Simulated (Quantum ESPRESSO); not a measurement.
# KMgF3: electronic free energy of the static lattice less the lowest against volume, fitted and tested on a withheld row

System: KMgF3, 1 K, 1 Mg and 3 F in the cell, space group Pm-3m. From the study “KMgF3 (Pm-3m): zone-centre phonons”.

Method: DFT LDA, scalar-relativistic, plane waves, PseudoDojo norm-conserving pseudopotentials (Quantum ESPRESSO 7.5). Settings shared by all rows: cutoff 92 Ry, 8×8×8 k-mesh, fixed occupations, SCF threshold 1.00e-12 Ry.

Each row is one run; the cell is scaled evenly and the fractional positions agree within 0.0002.

The table, with one value held back (times on 4 MPI ranks of Arm Neoverse V2, shared host):

```
volume (Å³/atom)  electronic free energy of the static lattice less the lowest (meV/atom)  time
          11.212                                                                    12.99  20 s
          11.569                                                                     3.07  20 s
          11.927                                                                     0.00  20 s
          12.285                                                                        ?  20 s
          12.643                                                                    10.37  20 s
```

Choose a law, fit it, and give the withheld electronic free energy of the static lattice less the lowest (volume = 12.285 Å³/atom).

**Law.** Energy against volume follows the Birch–Murnaghan form, which is a polynomial in the Eulerian strain: second order (which fixes B′ at 4), a parabola in t = (V/11.927)^(−2/3) − 1. In symbols, E = c0 + c1 t + c2 t², with electronic free energy of the static lattice less the lowest in meV/atom.

**Fit.** Least squares on 4 rows gives c0 = -0.028355, c1 = 3.7484 and c2 = 7257.58.

```
volume (Å³/atom)         t  computed     fit  computed − fit
          11.212  0.042074     12.99  12.977           0.013
          11.569  0.020525      3.07   3.106          -0.036
          11.927         0      0.00  -0.028           0.028
          12.643  -0.03812     10.37  10.375          -0.005
```

The slope vanishes at t = -2.58e-4, so the minimum lies at V = 11.927 × (1 + t)^(−3/2) = 11.93 Å³/atom. There B = V d²E/dV² = (4/9)(1 + t)² (d²E/dt²) / V = 86.6 GPa.

**Prediction.** At volume = 12.285 Å³/atom, t = -0.019523, so the law predicts 2.665 meV/atom. The computed value is 2.73 meV/atom, 0.065 above the prediction. The row lies between fitted rows, so this is an interpolation.

[Host names and launcher messages were left out of these logs when they were recorded.]

[Logs are printed without paths, hosts, clocks, repeated set-up lines and the standing remarks that a program may print on its own settings, such as how far it seeks lower states.]

[Hosts, paths, dates, database ids (printed as entryN), source tags and the programs' standing remarks are cut or masked in the printed files.]
